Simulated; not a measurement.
# The substitutional impurity Te_O in SrO (Fm-3m) at charge 0

How does the lattice of SrO (Fm-3m) respond to Te_O at charge 0, and which states lie at the filling edge? The model is a cell of 54 host atoms with 1 O taken out and 1 Te put in.

Program: an electronic-structure code. Level of theory: plane-wave PAW DFT, r2SCAN; relaxation and single points of a defect supercell. Results are calculated unless marked as measured.

### 1. The starting structure

The cell holds 54 atoms: 27 Sr, 26 O and 1 Te. Its edges and angles: a = 10.947 Å, b = 10.947 Å, c = 10.947 Å, α = 60.0°, β = 60.0°, γ = 60.0°. It derives from SrO (space group Fm-3m). Nearest the centre at fractional (0.667, 0.667, 0.333): Te52 at 0.00 Å, Sr27 at 2.58 Å, Sr33 at 2.58 Å, Sr31 at 2.58 Å, Sr43 at 2.58 Å, Sr45 at 2.58 Å, Sr49 at 2.58 Å, O46 at 3.65 Å.

Coordinates:

```xyz
54
Lattice="0.0000 7.7404 7.7404 7.7404 0.0000 7.7404 7.7404 7.7404 0.0000" Properties=species:S:1:pos:R:3 pbc="T T T"
Sr    2.5801    2.5801    2.5801
O     0.0000    0.0000    0.0000
Sr    5.1603    5.1603    2.5801
O     2.5801    2.5801    0.0000
Sr    7.7404    7.7404    2.5801
O     5.1603    5.1603    0.0000
Sr    5.1603    2.5801    5.1603
O     2.5801    0.0000    2.5801
Sr    7.7404    5.1603    5.1603
O     5.1603    2.5801    2.5801
Sr   10.3205    7.7404    5.1603
O     7.7404    5.1603    2.5801
Sr    7.7404    2.5801    7.7404
O     5.1603    0.0000    5.1603
Sr   10.3205    5.1603    7.7404
O     7.7404    2.5801    5.1603
Sr   12.9007    7.7404    7.7404
O    10.3205    5.1603    5.1603
Sr    2.5801    5.1603    5.1603
O     0.0000    2.5801    2.5801
Sr    5.1603    7.7404    5.1603
O     2.5801    5.1603    2.5801
Sr    7.7404   10.3205    5.1603
O     5.1603    7.7404    2.5801
Sr    5.1603    5.1603    7.7404
O     2.5801    2.5801    5.1603
Sr    7.7404    7.7404    7.7404
O     5.1603    5.1603    5.1603
Sr   10.3205   10.3205    7.7404
O     7.7404    7.7404    5.1603
Sr    7.7404    5.1603   10.3205
O     5.1603    2.5801    7.7404
Sr   10.3205    7.7404   10.3205
O     7.7404    5.1603    7.7404
Sr   12.9007   10.3205   10.3205
O    10.3205    7.7404    7.7404
Sr    2.5801    7.7404    7.7404
O     0.0000    5.1603    5.1603
Sr    5.1603   10.3205    7.7404
O     2.5801    7.7404    5.1603
Sr    7.7404   12.9007    7.7404
O     5.1603   10.3205    5.1603
Sr    5.1603    7.7404   10.3205
O     2.5801    5.1603    7.7404
Sr    7.7404   10.3205   10.3205
O     5.1603    7.7404    7.7404
Sr   10.3205   12.9007   10.3205
O     7.7404   10.3205    7.7404
Sr    7.7404    7.7404   12.9007
O     5.1603    5.1603   10.3205
Sr   10.3205   10.3205   12.9007
Te    7.7404    7.7404   10.3205
Sr   12.9007   12.9007   12.9007
O    10.3205   10.3205   10.3205
```

Screening for the image-charge correction: ε∞ = 3.86, ε0 = 21.43, computed on the host (DFPT, PBEsol, on the r2SCAN cell), and a cell off the functional's own equilibrium shifts the ionic part.

The cell's shortest repeat is 10.9 Å.

### 2. Relaxing the atoms, r2SCAN

Random displacements of about 0.05 Å break the site symmetry at the start, so that the relaxation can reach a distorted minimum if there is one. Forces are taken at one point at (¼, ¼, ¼).

q0.relax/input.yaml

```yaml
crystal:
  lattice:
    - [0.0, 2.58013597, 2.58013597]
    - [2.58013597, 0.0, 2.58013597]
    - [2.58013597, 2.58013597, 0.0]
  atoms:
    - { symbol: Sr, position: [0.5, 0.5, 0.5] }
    - { symbol: O, position: [0.0, 0.0, 0.0] }
  supercell: [3, 3, 3]
  defects: [{ substitution: { at: 51, symbol: Te } }]
basis:
  ecutwfc: 500
  xc_grid: 2
hamiltonian:
  xc: r2scan
  pseudopotentials: { kind: paw, paw: { folder: soft_1 } }
kpoints:
  mp_grid: { grid: [1, 1, 1], shift: [0.25, 0.25, 0.25] }
scf:
  occupations: { method: fixed }
  max_iter: 100
output:
  forces: true
  charged_corrections: { epsilon: 3.86, static_epsilon: 21.43 }
relax:
  f_tol: 0.02
  max_steps: 80
  random_displacement: { amplitude: 0.05, seed: 2692 }
checkpoint:
  write: "../q0.relax.run"
  compress: false
  write_wavefunctions: true
  write_every: 100000
```

Run with:

```sh
$ dft run input.yaml --threads 4 --pin off --max-ram 15073MiB --backend cpu --events-out ev --progress --plain --runs-dir out
```

Numbers of over 12 decimals in the logs are rounded to 6 here.

Output:

```text
[... repeated set-up lines and file paths are left out, and long positions are rounded to six places ...]
Engine: dft, aarch64-unknown-linux-gnu
Pseudopotentials: kind: paw
Pseudopotential: Sr, paw, valence charge 10, recommended cutoff 500 eV (meta_gga), soft_1/Sr.paw
Pseudopotential: O, paw, valence charge 6, recommended cutoff 500 eV (meta_gga), soft_1/O.paw
Pseudopotential: Te, paw, valence charge 16, recommended cutoff 500 eV (meta_gga), soft_1/Te.paw
Functional definition: r2SCAN
  parameter k0 = 0.174
  parameter k1 = 0.065
  parameter a1 = 4.9479
  exchange = r2scan_x(k0 = k0, k1 = k1, a1 = a1)
  correlation = r2scan_c
Crystal: 54 atoms, lattice volume = 927.516 Å³
Basis set: ecut = 500 eV, 23505 PW (Γ), exchange–correlation on 160×160×160 points (8 copies of the dense FFT grid, shifted against one another)
Bands: 275, of which v1, the nominal top of the filled ones, is band 221 counted from 1 (220 counted from 0)
Symmetry: 1 space group operations
k-points: 1
Non-local potential: Sr, projectors of the file, l = 0: 3, l = 1: 2, l = 2: 2
Non-local potential: O, projectors of the file, l = 0: 2, l = 1: 2, l = 2: 1
Non-local potential: Te, projectors of the file, l = 0: 2, l = 1: 2, l = 2: 2, l = 3: 1
PAW form: soft (Blöchl's): semilocal exchange-correlation on the pseudo side does not see the compensation charge
PAW frozen core: Sr, regenerated for the run's functional (the file was generated under x = pbe(κ = 0.804, μ = 0.219515), c = pbe(β = 0.066725))
PAW frozen core: O, regenerated for the run's functional (the file was generated under x = pbe(κ = 0.804, μ = 0.219515), c = pbe(β = 0.066725))
PAW frozen core: Te, regenerated for the run's functional (the file was generated under x = pbe(κ = 0.804, μ = 0.219515), c = pbe(β = 0.066725))
PAW one-centre angular grid: Sr, 302 points (default); XC on 160 Gauss nodes
PAW one-centre angular grid: O, 302 points (default); XC on 160 Gauss nodes
PAW one-centre angular grid: Te, 590 points (default); XC on 160 Gauss nodes
Initial density: superposition of atomic densities (chi_scale 0.1, normalization cell, long waves kept (reshape's long-wave potential 0.31 eV rms))
Initial wavefunctions: pseudopotential atomic-orbital guess
Functional: x = r2scan, c = r2scan; τ floored in thin density (d = 2e-4 eV/Å³)
SCF iter   1: F=—  HF=-117850.721982 eV  |F-HF|=—  |Δ(HF+E_count)|=         —  Δρ=7.93e-2  dr2=5.60e1  dr2_τ=2.13e0  ethr=3.10e-3  ⟨swp⟩=10.0  Hψ=1394  notcnv=0  defer=51
preconditioner: auto → Resta (q_TF=auto, 2.411 Å⁻¹)  ε∞=3.2  [insulator: Δε(μ)=1.643 eV  Ē_g=15.804 eV  n_scr=228 (ndim 8)  ℏωp=23.7 eV  f_vac=0.000  ε∞_Penn≈3.2]
SCF iter   2: F=—  HF=-117847.181007 eV  |F-HF|=—  |Δ(HF+E_count)|=    3.54e0  Δρ=3.26e-2  dr2=1.24e1  dr2_τ=1.73e0  ethr=3.10e-3  ⟨swp⟩=6.0  Hψ=570  notcnv=0  defer=51
SCF iter   3: F=—  HF=-117846.509953 eV  |F-HF|=—  |Δ(HF+E_count)|=   6.71e-1  Δρ=1.59e-2  dr2=2.89e0  dr2_τ=1.26e-1  ethr=2.81e-3  ⟨swp⟩=4.0  Hψ=365  notcnv=0  defer=51
SCF iter   4: F=—  HF=-117847.300798 eV  |F-HF|=—  |Δ(HF+E_count)|=   7.91e-1  Δρ=3.84e-3  dr2=1.37e-1  dr2_τ=1.19e-2  ethr=6.54e-4  ⟨swp⟩=6.0  Hψ=523  notcnv=0  defer=51
SCF iter   5: F=—  HF=-117847.334102 eV  |F-HF|=—  |Δ(HF+E_count)|=   3.33e-2  Δρ=1.69e-3  dr2=2.16e-2  dr2_τ=2.36e-3  ethr=3.10e-5  ⟨swp⟩=6.0  Hψ=412  notcnv=0  defer=52
SCF iter   6: F=—  HF=-117847.332454 eV  |F-HF|=—  |Δ(HF+E_count)|=   1.65e-3  Δρ=6.71e-4  dr2=3.17e-3  dr2_τ=4.26e-4  ethr=4.89e-6  ⟨swp⟩=2.0  Hψ=419  notcnv=0  defer=52
SCF iter   7: F=—  HF=-117847.334299 eV  |F-HF|=—  |Δ(HF+E_count)|=   1.85e-3  Δρ=1.58e-4  dr2=1.70e-4  dr2_τ=1.63e-5  ethr=7.16e-7  ⟨swp⟩=2.0  Hψ=359  notcnv=0  defer=52
SCF iter   8: F=—  HF=-117847.334353 eV  |F-HF|=—  |Δ(HF+E_count)|=   5.36e-5  Δρ=5.24e-5  dr2=2.01e-5  dr2_τ=1.95e-6  ethr=3.85e-8  ⟨swp⟩=2.0  Hψ=449  notcnv=0  defer=52
SCF iter   9: F=-117847.334351 eV  HF=-117847.334352 eV  |F-HF|=1.14e-6  |Δ(HF+E_count)|=   6.88e-7  Δρ=1.71e-5  dr2=2.13e-6  dr2_τ=3.01e-7  ethr=2.26e-9  ⟨swp⟩=6.0  Hψ=991  notcnv=0
SCF 1 converged in 9 iterations: F = -117847.334351 eV  dr2 = 2.13e-6
  greatest PAW one-centre occupation: 0.998 electrons in one spin orbital (limit 2), on the Te atom at site 51 (counted from 0), in its partial waves of l = 2
relax step   1: F+E_penalty+E_count = -117847.33435115 eV  Δ(F+E_penalty+E_count) = +0.000e0 eV  max|allowed force component| = 7.135e0 eV/Å  Δτ_max = 0.0000 Å  (9 SCF iters, dr2 threshold 1.00e-5 eV, accepted)
[... the SCF cycles and remarks between the steps are left out from here to the last step ...]
relax step   2: F+E_penalty+E_count = -117851.97231760 eV  Δ(F+E_penalty+E_count) = -4.638e0 eV  max|allowed force component| = 2.151e0 eV/Å  Δτ_max = 0.1950 Å  (6 SCF iters, dr2 threshold 1.00e-4 eV, accepted)
relax step   3: F+E_penalty+E_count = -117852.77652167 eV  Δ(F+E_penalty+E_count) = -8.042e-1 eV  max|allowed force component| = 1.231e0 eV/Å  Δτ_max = 0.1283 Å  (6 SCF iters, dr2 threshold 1.00e-4 eV, accepted)
relax step   4: F+E_penalty+E_count = -117853.08705196 eV  Δ(F+E_penalty+E_count) = -3.105e-1 eV  max|allowed force component| = 5.309e-1 eV/Å  Δτ_max = 0.1430 Å  (6 SCF iters, dr2 threshold 1.00e-4 eV, accepted)
relax step   5: F+E_penalty+E_count = -117853.14167544 eV  Δ(F+E_penalty+E_count) = -5.462e-2 eV  max|allowed force component| = 1.364e-2 eV/Å  Δτ_max = 0.0359 Å  (5 SCF iters, dr2 threshold 5.24e-5 eV, accepted)
iter 1 solved again at ethr=2.12e-9 eV; its pass at ethr=3.10e-3 eV (dr2=9.35e-6 eV) is discarded
SCF iter   1: F=—  HF=-117853.141676 eV  |F-HF|=—  |Δ(HF+E_count)|=         —  Δρ=3.01e-5  dr2=9.35e-6  dr2_τ=1.29e-6  ethr=2.12e-9  ⟨swp⟩=1.0  Hψ=681  notcnv=0  defer=52
SCF iter   2: F=—  HF=-117853.141677 eV  |F-HF|=—  |Δ(HF+E_count)|=   1.59e-6  Δρ=1.65e-5  dr2=3.01e-6  dr2_τ=1.90e-7  ethr=2.11e-9  ⟨swp⟩=2.0  Hψ=307  notcnv=0  defer=52
SCF iter   3: F=—  HF=-117853.141678 eV  |F-HF|=—  |Δ(HF+E_count)|=   9.14e-7  Δρ=1.06e-5  dr2=1.06e-6  dr2_τ=1.06e-7  ethr=6.81e-10  ⟨swp⟩=2.0  Hψ=307  notcnv=0  defer=52
SCF iter   4: F=-117853.141678 eV  HF=-117853.141678 eV  |F-HF|=1.19e-9  |Δ(HF+E_count)|=   1.92e-7  Δρ=1.59e-6  dr2=1.66e-8  dr2_τ=1.22e-9  ethr=2.26e-11  ⟨swp⟩=4.0  Hψ=1307  notcnv=0
SCF 6 converged in 4 iterations: F = -117853.141678 eV  dr2 = 1.66e-8
relax step   6: F+E_penalty+E_count = -117853.14167823 eV  Δ(F+E_penalty+E_count) = -2.791e-6 eV  max|allowed force component| = 1.370e-2 eV/Å  Δτ_max = 0.0000 Å  (4 SCF iters, accepted)
NSCF: frozen V_eff on 1 k-points
the band table was solved once a step of the walk had ended and its energy, with any forces and stress, was formed, with the checks that follow a solve (1494 applications of the Hamiltonian). They found nothing against the state; [...]
iter 1 solved again at ethr=3.76e-12 eV; its pass at ethr=3.10e-3 eV (dr2=1.66e-8 eV) is discarded
SCF iter   1: F=—  HF=-117853.141678 eV  |F-HF|=—  |Δ(HF+E_count)|=         —  Δρ=1.59e-6  dr2=1.66e-8  dr2_τ=1.22e-9  ethr=3.76e-12  ⟨swp⟩=2.0  Hψ=858  notcnv=0
SCF iter   2: F=-117853.141678 eV  HF=-117853.141678 eV  |F-HF|=1.34e-9  |Δ(HF+E_count)|=   2.46e-9  Δρ=8.17e-7  dr2=5.11e-9  dr2_τ=2.49e-10  ethr=3.75e-12  ⟨swp⟩=3.0  Hψ=689  notcnv=0
SCF 7 converged in 2 iterations: F = -117853.141678 eV  dr2 = 5.11e-9
NSCF: frozen V_eff on 1 k-points
the band table was solved once a step of the walk had ended and its energy, with any forces and stress, was formed, with the checks that follow a solve (986 applications of the Hamiltonian). They found nothing against the state; [...]
SCF converged after 2 iterations
Free energy (F): -117853.141678 eV
Harris-Foulkes:  -117853.141678 eV  (|F-HF|=1.34e-9)
Internal energy: -117853.141678 eV  (E = F + TS)
E sigma→0 (E₀):  -117853.141678 eV
Fermi energy:    8.431171 eV
--- Per-component energies (eV) ---
  E_band       = -2025.494346
  E_kinetic    = 10987.030467
  E_local      = -24968.735900  (includes V_loc(G=0)·N_el)
  E_nonlocal   = 7697.426461
  E_hartree    = 7025.762795
  E_xc         = -6480.044980
  E_vxc        = -7465.557899  (∫ρ·V_xc dr)
  E_paw        = -82198.528386  (= ΣΔE_a)
  E_vpaw       = -2753.430545  (= ΣTr[D̂ρ^β])
  E_aug_tail   = 0.007067  (compensation charges beyond the density's cutoff)
  E_vtau       = 426.240269  (kinetic-family band-sum trace: ∫τ·v_τ [+ j·A + Jᵃ·Aᵃ] dr)
  E_ewald      = -29911.570628
  E_core_change = -4.488573  (= ΣΔE_core)
  E_smearing   = -0.000000  (= −TS)
  E_closure    = 0.000000  (closes the sum)
  Σ components = -117853.141678   (vs F -117853.141678, Δ=0.00e0)
--- Forces (eV/Å), atoms counted from 1 ---
  atom   1  Sr    -0.00259534    -0.00412023    -0.00027252
  atom   2  O     -0.00255393    -0.00252325     0.00435124
  [... 24 atoms left out ...]
  atom  27  Sr     0.00114452     0.01277399     0.00026119
  [... 3 atoms left out ...]
  atom  31  Sr     0.00022508    -0.00336523    -0.00932501
  [... 1 atom left out ...]
  atom  33  Sr     0.00250116    -0.00803988    -0.00226667
  [... 2 atoms left out ...]
  atom  36  O      0.00029083     0.00366850     0.01074394
  [... 6 atoms left out ...]
  atom  43  Sr    -0.00139443     0.00842143    -0.00047508
  [... 1 atom left out ...]
  atom  45  Sr     0.00155832     0.00391151    -0.00249543
  [... 2 atoms left out ...]
  atom  48  O      0.00451644    -0.00109813    -0.00158140
  atom  49  Sr     0.00043574     0.00273532     0.00180444
  [... 2 atoms left out ...]
  atom  52  Te    -0.00551185     0.00173281     0.00017310
  [... 1 atom left out ...]
  atom  54  O     -0.00213470    -0.00017400    -0.00207878
  max |Σ_I F_I| component: 9.29e-3 eV/Å
--- Band table (eV) ---
  k-point 0: bands = ["-26.5165", "-26.5164", "-26.4624", "-26.4591", [... 267 left out ...] "15.8619", "15.8633", "15.9506", "16.1584"]
--- Relaxed structure (6 steps of the walk, 6 accepted, 0 SCFs on fresh bases) ---
  F+E_penalty+E_count = -117853.14167823 eV   max|allowed force component| = 1.370e-2 eV/Å
  atoms:
    - { symbol: Sr, position: [0.166507, 0.166643, 0.167365] }
    - { symbol: O, position: [0.005011, 0.004956, -0.005117] }
    [... 24 atoms left out ...]
    - { symbol: Sr, position: [0.480412, 0.481131, 0.518713] }
    [... 3 atoms left out ...]
    - { symbol: Sr, position: [0.481140, 0.852870, 0.147089] }
    [... 1 atom left out ...]
    - { symbol: Sr, position: [0.480839, 0.852247, 0.518860] }
    [... 2 atoms left out ...]
    - { symbol: O, position: [0.327130, 0.666472, 0.672354] }
    [... 6 atoms left out ...]
    - { symbol: Sr, position: [0.852304, 0.481246, 0.147011] }
    [... 1 atom left out ...]
    - { symbol: Sr, position: [0.852403, 0.480663, 0.518657] }
    [... 2 atoms left out ...]
    - { symbol: O, position: [0.666684, 0.327315, 0.672222] }
    - { symbol: Sr, position: [0.852177, 0.852238, 0.147121] }
    [... 2 atoms left out ...]
    - { symbol: Te, position: [0.666392, 0.666480, 0.333281] }
    [... 1 atom left out ...]
    - { symbol: O, position: [0.666486, 0.666652, 0.672190] }
```

Elapsed: 2.1 min, on 4 threads of Arm Neoverse V1, shared host; peak memory 2.3 GiB; 8.2 min of CPU time.

Step by step:

| step | energy less that of the first step (eV) | largest force component (eV/Å) |
| --- | --- | --- |
| 1 | 0.0000 | 7.1347 |
| 2 | -4.6380 | 2.1508 |
| 3 | -5.4422 | 1.2310 |
| 4 | -5.7527 | 0.5309 |
| 5 | -5.8073 | 0.0136 |
| 6 | -5.8073 | 0.0137 |

The atoms that moved most (Å, from the sites as typed, ahead of the random displacement, the mean shift of all atoms taken out):

| atom | dx | dy | dz | length |
| --- | --- | --- | --- | --- |
| Sr27 | 0.001 | -0.004 | -0.296 | 0.296 |
| Sr33 | 0.295 | 0.001 | 0.000 | 0.295 |
| Sr45 | -0.003 | 0.295 | -0.001 | 0.295 |
| Sr43 | -0.295 | -0.002 | 0.003 | 0.295 |
| Sr31 | 0.002 | -0.295 | 0.007 | 0.295 |
| Sr49 | -0.002 | -0.002 | 0.294 | 0.294 |
| O30 | 0.000 | 0.002 | -0.081 | 0.081 |
| O12 | 0.002 | 0.081 | 0.000 | 0.081 |

The largest force component ends at 0.0137 eV/Å, within the tolerance of 0.02 eV/Å. The energy fell by 5.81 eV, counted from the randomly displaced start.

Neighbours of Te52 at the end:

| atom | distance (Å) |
| --- | --- |
| Sr27 | 2.874 |
| Sr33 | 2.874 |
| Sr45 | 2.875 |
| Sr31 | 2.875 |
| Sr43 | 2.876 |
| Sr49 | 2.876 |
| O46 | 3.711 |
| O54 | 3.711 |
| O48 | 3.711 |
| O16 | 3.712 |
| O36 | 3.713 |
| O10 | 3.713 |
| O34 | 3.713 |
| O40 | 3.713 |
| O22 | 3.714 |
| O14 | 3.714 |

(Continued in part 2 of 2.)

[Logs are printed without paths, hosts, clocks, repeated set-up lines and the standing remarks that a program may print on its own settings, such as how far it seeks lower states.]

[Hosts, paths, dates, database ids (printed as entryN), source tags and the programs' standing remarks are cut or masked in the printed files.]

[A defect's name tells the site on which it was built; relaxed atoms can leave that site.]

[For some hosts the program warned that the k-mesh of the response run may be too coarse for force constants and the static dielectric constant; such warnings are not shown here.]
